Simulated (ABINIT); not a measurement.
# MoS2 (P6_3/mmc): a self-consistent loop beyond G0W0, cycle by cycle, part 3 of 4

How far does self-consistency move the gap of MoS2 (P6_3/mmc)?

ABINIT 10.8.3; PBE and many-body steps on it, plane waves. Known limits of the many-body steps: not at the basis limit; no spin-orbit coupling; coarse k mesh.

So far. Step 11 (QSGW, cycle 3): Against the cycle before, the gap moves by +0.007 eV.

The database entry behind the starting cell differs from later determinations by our own check (about 0.3 % long), so it need not match the best structure at ambient conditions.

## (14) QSGW, cycle 4

This step: QSGW on PBE, plane waves, norm-conserving pseudopotentials.

Input file run.abi:

```
acell 3*1.0 Angstrom
rprim 
  3.169000000004 -0.000000000001 0.000000000000
  -1.584500000001 2.744434504597 0.000000000000
  0.000000000000 0.000000000000 12.324000000000
ntypat 2
znucl 42 16
natom 6
typat 1 1 2 2 2 2
xred 
  0.333333333333 0.666666666667 0.250000000000
  0.666666666667 0.333333333333 0.750000000000
  0.333333333333 0.666666666667 0.623000000000
  0.666666666667 0.333333333333 0.123000000000
  0.333333333333 0.666666666667 0.877000000000
  0.666666666667 0.333333333333 0.377000000000
pp_dirpath "pseudos"
pseudos "Mo.upf, S.upf"
ecut 36
ngkpt 3 3 1
nshiftk 1
shiftk 0 0 0
kptopt 1
chksymbreak 0
istwfk *1
occopt 1
irdwfk 1
optdriver 4
nband 106
gwcalctyp 28
ecutsigx 36
symsigma 0
nkptgw 3
kptgw 
  0.0000000000 0.0000000000 0.0000000000
  0.3333333333 0.0000000000 0.0000000000
  0.3333333333 0.3333333333 0.0000000000
bdgw 
  13 34
  13 34
  13 34
ecuteps 4
irdscr 1
ppmodel 1
irdqps 1
rhoqpmix 0.3
indata_prefix "in"
outdata_prefix "out"
tmpdata_prefix "tmp"
```

Command:

```bash
OMP_NUM_THREADS=1 mpirun -n 8 abinit run.abi > log
```

The program printed:

```text
.Version 10.8.3 of ABINIT. v10.8.2 released Aug 2026.

 Symmetries : space group P6_3/m m c (#194); Bravais hP (primitive hexag.)
[... echo of the input left out ...]
== DATASET  1 ==================================================================
-   mpi_nproc: 8, omp_nthreads: 1 (-1 if OMP is not activated)

--- !DatasetInfo
iteration_state: {dtset: 1, }
dimensions: {natom: 6, nkpt: 3, mband: 106, nsppol: 1, nspinor: 1, nspden: 1, mpw: 7476, }
cutoff_energies: {ecut:  36.0, pawecutdg:  -1.0, }
[...]
Convergence of QP corrections
 >>>>> For spin  1 <<<<<
.  kptgw no:  1; Maximum DeltaE = (   0.000   0.000) for band index:  6
.  kptgw no:  2; Maximum DeltaE = (   0.144  -0.003) for band index: 16
.  kptgw no:  3; Maximum DeltaE = (   0.060   0.014) for band index: 18

== END DATASET(S) ==============================================================
================================================================================

 -outvars: echo values of variables after computation  --------
           etotal      0.0000000000E+00
            nband         106
             nkpt           3
          spgroup         194
 [... the other variables as echoed above ...]

 Calculation completed.
```

The job ended after 46 s (8 MPI ranks of Arm Neoverse N1, shared host; peak memory 2.6 GiB).

Numbers from this step:

- quasiparticle gap on the points computed: 1.635 eV
- gap of the density functional on the mesh: 1.052 eV
- k of the valence top: 0, 0, 0
- k of the conduction bottom: 0.3333, 0.3333, 0
- least direct quasiparticle gap on the computed points: 2.388 eV

Against the cycle before, the gap moves by +0.110 eV.

## (15) Screening, 3×3×1 mesh, 106 bands, screening to 108.8 eV

This step: RPA screening on PBE, plane waves, norm-conserving pseudopotentials.

run.abi: that of step 14 with these lines changed.

```diff
@@ -27,21 +27,13 @@
 irdwfk 1
-optdriver 4
+optdriver 3
 nband 106
+ecuteps 4
+inclvkb 2
+awtr 1
+symchi 1
 gwcalctyp 28
-ecutsigx 36
-symsigma 0
-nkptgw 3
-kptgw 
-  0.0000000000 0.0000000000 0.0000000000
-  0.3333333333 0.0000000000 0.0000000000
-  0.3333333333 0.3333333333 0.0000000000
-bdgw 
-  13 34
-  13 34
-  13 34
-ecuteps 4
-irdscr 1
-ppmodel 1
-irdqps 1
-rhoqpmix 0.3
+mbpt_sciss 0.747 eV
+nqptdm 1
+qptdm 
+  0 0 0
 indata_prefix "in"
```

The program printed:

```text
.Version 10.8.3 of ABINIT. v10.8.2 released Aug 2026.

 Symmetries : space group P6_3/m m c (#194); Bravais hP (primitive hexag.)
[... echo of the input left out ...]
== DATASET  1 ==================================================================
-   mpi_nproc: 8, omp_nthreads: 1 (-1 if OMP is not activated)

--- !DatasetInfo
iteration_state: {dtset: 1, }
dimensions: {natom: 6, nkpt: 3, mband: 106, nsppol: 1, nspinor: 1, nspden: 1, mpw: 7476, }
cutoff_energies: {ecut:  36.0, pawecutdg:  -1.0, }
[...]
[... chi0 elements left out ...]
 For q-point:  0.000010 0.000020 0.000030
  dielectric constant =  14.1162
  dielectric constant without local fields =  15.5940

  Average fulfillment of the sum rule on Im[epsilon] for q-point    1 :     73.70  [%]
[... wings left out ...]
== END DATASET(S) ==============================================================
================================================================================

 -outvars: echo values of variables after computation  --------
           etotal      0.0000000000E+00
            nband         106
             nkpt           3
          spgroup         194
 [... the other variables as echoed above ...]

 Calculation completed.
```

It took 17 s on 8 MPI ranks; peak memory 1.6 GiB; 2.2 min of CPU time.

Numbers from this step:

```
ε∞ with local fields, on this mesh, along the program's q direction : 14.12
the same without local fields                                       : 15.59
plasma frequency                                                    : 25.86 eV
plane waves in the screening matrix                                 : 291
```

This screening uses the functional's bands under a rigid shift, the mean opening of the cycle before.

## (16) Screening, 3×3×1 mesh, 106 bands, screening to 108.8 eV

This step: RPA screening on PBE from quasiparticle energies and orbitals, plane waves, norm-conserving pseudopotentials.

run.abi: that of step 15 with these lines changed.

```diff
@@ -33,7 +33,8 @@
 symchi 1
+irdqps 1
 gwcalctyp 28
-mbpt_sciss 0.747 eV
-nqptdm 1
+nqptdm 2
 qptdm 
-  0 0 0
+  0.3333333333 0.0000000000 0.0000000000
+  0.3333333333 0.3333333333 0.0000000000
 indata_prefix "in"
```

Input file mrgscr.stdin:

```
2
merged
q0_SCR
out_SCR
1
```

Command:

```bash
OMP_NUM_THREADS=1 mpirun -n 8 abinit run.abi > log; mrgscr < mrgscr.stdin
```

The program printed:

```text
.Version 10.8.3 of ABINIT. v10.8.2 released Aug 2026.

 Symmetries : space group P6_3/m m c (#194); Bravais hP (primitive hexag.)
[... echo of the input left out ...]
== DATASET  1 ==================================================================
-   mpi_nproc: 8, omp_nthreads: 1 (-1 if OMP is not activated)

--- !DatasetInfo
iteration_state: {dtset: 1, }
dimensions: {natom: 6, nkpt: 3, mband: 106, nsppol: 1, nspinor: 1, nspden: 1, mpw: 7476, }
cutoff_energies: {ecut:  36.0, pawecutdg:  -1.0, }
[...]
q-point number  2        q = ( 0.333333, 0.333333, 0.000000) [r.l.u.]
--------------------------------------------------------------------------------
[... chi0 elements left out ...]
  Average fulfillment of the sum rule on Im[epsilon] for q-point    3 :     62.59  [%]

== END DATASET(S) ==============================================================
================================================================================

 -outvars: echo values of variables after computation  --------
           etotal      0.0000000000E+00
            nband         106
             nkpt           3
          spgroup         194
 [... the other variables as echoed above ...]

 Calculation completed.
```

Elapsed: 12 s, on 8 MPI ranks; peak memory 1.2 GiB.

This step gave:

* plasma frequency: 25.86 eV
* plane waves in the screening matrix: 291

This screening reads the quasiparticle levels of the cycle before.

## (17) QSGW, cycle 5

This step: QSGW on PBE, plane waves, norm-conserving pseudopotentials.

run.abi: that of step 16 with these lines changed.

```diff
@@ -27,14 +27,21 @@
 irdwfk 1
-optdriver 3
+optdriver 4
 nband 106
-ecuteps 4
-inclvkb 2
-awtr 1
-symchi 1
-irdqps 1
 gwcalctyp 28
-nqptdm 2
-qptdm 
+ecutsigx 36
+symsigma 0
+nkptgw 3
+kptgw 
+  0.0000000000 0.0000000000 0.0000000000
   0.3333333333 0.0000000000 0.0000000000
   0.3333333333 0.3333333333 0.0000000000
+bdgw 
+  13 34
+  13 34
+  13 34
+ecuteps 4
+irdscr 1
+ppmodel 1
+irdqps 1
+rhoqpmix 0.3
 indata_prefix "in"
```

Command:

```bash
OMP_NUM_THREADS=1 mpirun -n 8 abinit run.abi > log
```

The program printed:

```text
.Version 10.8.3 of ABINIT. v10.8.2 released Aug 2026.

 Symmetries : space group P6_3/m m c (#194); Bravais hP (primitive hexag.)
[... echo of the input left out ...]
== DATASET  1 ==================================================================
-   mpi_nproc: 8, omp_nthreads: 1 (-1 if OMP is not activated)

--- !DatasetInfo
iteration_state: {dtset: 1, }
dimensions: {natom: 6, nkpt: 3, mband: 106, nsppol: 1, nspinor: 1, nspden: 1, mpw: 7476, }
cutoff_energies: {ecut:  36.0, pawecutdg:  -1.0, }
[...]
Convergence of QP corrections
 >>>>> For spin  1 <<<<<
.  kptgw no:  1; Maximum DeltaE = (   0.000   0.000) for band index:  1
.  kptgw no:  2; Maximum DeltaE = (  -0.019  -0.000) for band index:  4
.  kptgw no:  3; Maximum DeltaE = (  -0.013   0.000) for band index:  9

== END DATASET(S) ==============================================================
================================================================================

 -outvars: echo values of variables after computation  --------
           etotal      0.0000000000E+00
            nband         106
             nkpt           3
          spgroup         194
 [... the other variables as echoed above ...]

 Calculation completed.
```

Elapsed: 49 s, on 8 MPI ranks; peak memory 2.6 GiB; 6.5 min of CPU time.

This step gave:

```yaml
quasiparticle_gap_on_the_points_computed: 1.616 eV
gap_of_the_density_functional_on_the_mesh: 1.052 eV
k_of_the_valence_top: 0, 0, 0
k_of_the_conduction_bottom: 0.3333, 0.3333, 0
least_direct_quasiparticle_gap_on_the_computed_points: 2.378 eV
```

Against the cycle before, the gap moves by −0.019 eV.

## (18) Screening, 3×3×1 mesh, 106 bands, screening to 108.8 eV

This step: RPA screening on PBE, plane waves, norm-conserving pseudopotentials.

run.abi: that of step 17 with these lines changed.

```diff
@@ -27,21 +27,13 @@
 irdwfk 1
-optdriver 4
+optdriver 3
 nband 106
+ecuteps 4
+inclvkb 2
+awtr 1
+symchi 1
 gwcalctyp 28
-ecutsigx 36
-symsigma 0
-nkptgw 3
-kptgw 
-  0.0000000000 0.0000000000 0.0000000000
-  0.3333333333 0.0000000000 0.0000000000
-  0.3333333333 0.3333333333 0.0000000000
-bdgw 
-  13 34
-  13 34
-  13 34
-ecuteps 4
-irdscr 1
-ppmodel 1
-irdqps 1
-rhoqpmix 0.3
+mbpt_sciss 0.742 eV
+nqptdm 1
+qptdm 
+  0 0 0
 indata_prefix "in"
```

The program printed:

```text
.Version 10.8.3 of ABINIT. v10.8.2 released Aug 2026.

 Symmetries : space group P6_3/m m c (#194); Bravais hP (primitive hexag.)
[... echo of the input left out ...]
== DATASET  1 ==================================================================
-   mpi_nproc: 8, omp_nthreads: 1 (-1 if OMP is not activated)

--- !DatasetInfo
iteration_state: {dtset: 1, }
dimensions: {natom: 6, nkpt: 3, mband: 106, nsppol: 1, nspinor: 1, nspden: 1, mpw: 7476, }
cutoff_energies: {ecut:  36.0, pawecutdg:  -1.0, }
[...]
[... chi0 elements left out ...]
 For q-point:  0.000010 0.000020 0.000030
  dielectric constant =  14.1329
  dielectric constant without local fields =  15.6139

  Average fulfillment of the sum rule on Im[epsilon] for q-point    1 :     73.67  [%]
[... wings left out ...]
== END DATASET(S) ==============================================================
================================================================================

 -outvars: echo values of variables after computation  --------
           etotal      0.0000000000E+00
            nband         106
             nkpt           3
          spgroup         194
 [... the other variables as echoed above ...]

 Calculation completed.
```

The job ended after 17 s (8 MPI ranks; peak memory 1.6 GiB).

This step gave:

```yaml
eps_infinity_with_local_fields_on_this_mesh_along_the_program_s_q_direction: 14.13
the_same_without_local_fields: 15.61
plasma_frequency: 25.86 eV
plane_waves_in_the_screening_matrix: 291
```

This screening uses the functional's bands under a rigid shift, the mean opening of the cycle before.

## (19) Screening, 3×3×1 mesh, 106 bands, screening to 108.8 eV

This step: RPA screening on PBE from quasiparticle energies and orbitals, plane waves, norm-conserving pseudopotentials.

run.abi: that of step 18 with these lines changed.

```diff
@@ -33,7 +33,8 @@
 symchi 1
+irdqps 1
 gwcalctyp 28
-mbpt_sciss 0.742 eV
-nqptdm 1
+nqptdm 2
 qptdm 
-  0 0 0
+  0.3333333333 0.0000000000 0.0000000000
+  0.3333333333 0.3333333333 0.0000000000
 indata_prefix "in"
```

mrgscr.stdin is that of step 16.

Command:

```bash
OMP_NUM_THREADS=1 mpirun -n 8 abinit run.abi > log; mrgscr < mrgscr.stdin
```

The program printed:

```text
.Version 10.8.3 of ABINIT. v10.8.2 released Aug 2026.

 Symmetries : space group P6_3/m m c (#194); Bravais hP (primitive hexag.)
[... echo of the input left out ...]
== DATASET  1 ==================================================================
-   mpi_nproc: 8, omp_nthreads: 1 (-1 if OMP is not activated)

--- !DatasetInfo
iteration_state: {dtset: 1, }
dimensions: {natom: 6, nkpt: 3, mband: 106, nsppol: 1, nspinor: 1, nspden: 1, mpw: 7476, }
cutoff_energies: {ecut:  36.0, pawecutdg:  -1.0, }
[...]
q-point number  2        q = ( 0.333333, 0.333333, 0.000000) [r.l.u.]
--------------------------------------------------------------------------------
[... chi0 elements left out ...]
  Average fulfillment of the sum rule on Im[epsilon] for q-point    3 :     62.65  [%]

== END DATASET(S) ==============================================================
================================================================================

 -outvars: echo values of variables after computation  --------
           etotal      0.0000000000E+00
            nband         106
             nkpt           3
          spgroup         194
 [... the other variables as echoed above ...]

 Calculation completed.
```

Run time: 12 s. Hardware: 8 MPI ranks; peak memory 1.2 GiB.

Numbers from this step:

```yaml
plasma_frequency: 25.86 eV
plane_waves_in_the_screening_matrix: 291
```

This screening reads the quasiparticle levels of the cycle before.

## (20) QSGW, cycle 6

This step: QSGW on PBE, plane waves, norm-conserving pseudopotentials.

run.abi: that of step 19 with these lines changed.

```diff
@@ -27,14 +27,21 @@
 irdwfk 1
-optdriver 3
+optdriver 4
 nband 106
-ecuteps 4
-inclvkb 2
-awtr 1
-symchi 1
-irdqps 1
 gwcalctyp 28
-nqptdm 2
-qptdm 
+ecutsigx 36
+symsigma 0
+nkptgw 3
+kptgw 
+  0.0000000000 0.0000000000 0.0000000000
   0.3333333333 0.0000000000 0.0000000000
   0.3333333333 0.3333333333 0.0000000000
+bdgw 
+  13 34
+  13 34
+  13 34
+ecuteps 4
+irdscr 1
+ppmodel 1
+irdqps 1
+rhoqpmix 0.3
 indata_prefix "in"
```

Command:

```bash
OMP_NUM_THREADS=1 mpirun -n 8 abinit run.abi > log
```

The program printed:

```text
.Version 10.8.3 of ABINIT. v10.8.2 released Aug 2026.

 Symmetries : space group P6_3/m m c (#194); Bravais hP (primitive hexag.)
[... echo of the input left out ...]
== DATASET  1 ==================================================================
-   mpi_nproc: 8, omp_nthreads: 1 (-1 if OMP is not activated)

--- !DatasetInfo
iteration_state: {dtset: 1, }
dimensions: {natom: 6, nkpt: 3, mband: 106, nsppol: 1, nspinor: 1, nspden: 1, mpw: 7476, }
cutoff_energies: {ecut:  36.0, pawecutdg:  -1.0, }
[...]
Convergence of QP corrections
 >>>>> For spin  1 <<<<<
.  kptgw no:  1; Maximum DeltaE = ( -16.091  -0.015) for band index:  7
.  kptgw no:  2; Maximum DeltaE = (  -0.023   0.000) for band index:  4
.  kptgw no:  3; Maximum DeltaE = (   0.005  -0.000) for band index:  1

== END DATASET(S) ==============================================================
================================================================================

 -outvars: echo values of variables after computation  --------
           etotal      0.0000000000E+00
            nband         106
             nkpt           3
          spgroup         194
 [... the other variables as echoed above ...]

 Calculation completed.
```

Wall time 49 s (8 MPI ranks); peak memory 2.6 GiB.

Numbers from this step:

```yaml
quasiparticle_gap_on_the_points_computed: 1.591 eV
gap_of_the_density_functional_on_the_mesh: 1.052 eV
k_of_the_valence_top: 0, 0, 0
k_of_the_conduction_bottom: 0.3333, 0.3333, 0
least_direct_quasiparticle_gap_on_the_computed_points: 2.369 eV
```

Against the cycle before, the gap moves by −0.025 eV.

## (21) Screening, 3×3×1 mesh, 106 bands, screening to 108.8 eV

This step: RPA screening on PBE, plane waves, norm-conserving pseudopotentials.

run.abi: that of step 20 with these lines changed.

```diff
@@ -27,21 +27,13 @@
 irdwfk 1
-optdriver 4
+optdriver 3
 nband 106
+ecuteps 4
+inclvkb 2
+awtr 1
+symchi 1
 gwcalctyp 28
-ecutsigx 36
-symsigma 0
-nkptgw 3
-kptgw 
-  0.0000000000 0.0000000000 0.0000000000
-  0.3333333333 0.0000000000 0.0000000000
-  0.3333333333 0.3333333333 0.0000000000
-bdgw 
-  13 34
-  13 34
-  13 34
-ecuteps 4
-irdscr 1
-ppmodel 1
-irdqps 1
-rhoqpmix 0.3
+mbpt_sciss 0.741 eV
+nqptdm 1
+qptdm 
+  0 0 0
 indata_prefix "in"
```

The program printed:

```text
.Version 10.8.3 of ABINIT. v10.8.2 released Aug 2026.

 Symmetries : space group P6_3/m m c (#194); Bravais hP (primitive hexag.)
[... echo of the input left out ...]
== DATASET  1 ==================================================================
-   mpi_nproc: 8, omp_nthreads: 1 (-1 if OMP is not activated)

--- !DatasetInfo
iteration_state: {dtset: 1, }
dimensions: {natom: 6, nkpt: 3, mband: 106, nsppol: 1, nspinor: 1, nspden: 1, mpw: 7476, }
cutoff_energies: {ecut:  36.0, pawecutdg:  -1.0, }
[...]
[... chi0 elements left out ...]
 For q-point:  0.000010 0.000020 0.000030
  dielectric constant =  14.1362
  dielectric constant without local fields =  15.6179

  Average fulfillment of the sum rule on Im[epsilon] for q-point    1 :     73.67  [%]
[... wings left out ...]
== END DATASET(S) ==============================================================
================================================================================

 -outvars: echo values of variables after computation  --------
           etotal      0.0000000000E+00
            nband         106
             nkpt           3
          spgroup         194
 [... the other variables as echoed above ...]

 Calculation completed.
```

Elapsed: 17 s, on 8 MPI ranks; peak memory 1.6 GiB; 2.2 min of CPU time.

Numbers from this step:

```
ε∞ with local fields, on this mesh, along the program's q direction : 14.14
the same without local fields                                       : 15.62
plasma frequency                                                    : 25.86 eV
plane waves in the screening matrix                                 : 291
```

This screening uses the functional's bands under a rigid shift, the mean opening of the cycle before.

[end of part 3 of 4]

[Paths, hosts, dates, memory and timing lines, banners, echoed tables and standing remarks are left out of the program output.]

[Logs are printed without paths, hosts, clocks, repeated set-up lines and the standing remarks that a program may print on its own settings, such as how far it seeks lower states.]

[Runs of the session that timed out or met a known fault of the program may be left out.]

[Hosts, paths, dates, database ids (printed as entryN), source tags and the programs' standing remarks are cut or masked in the printed files.]

[G0W0 gaps are taken among the corrected bands and points alone; a level outside them can change the order at an edge.]

[Where the unnamed code stands beside ABINIT at settings called matched, ABINIT's density can come from a denser mesh and the files from another edition; pairs whose starting gaps differed by over 0.03 eV were left out, so agreement reads better than it is.]
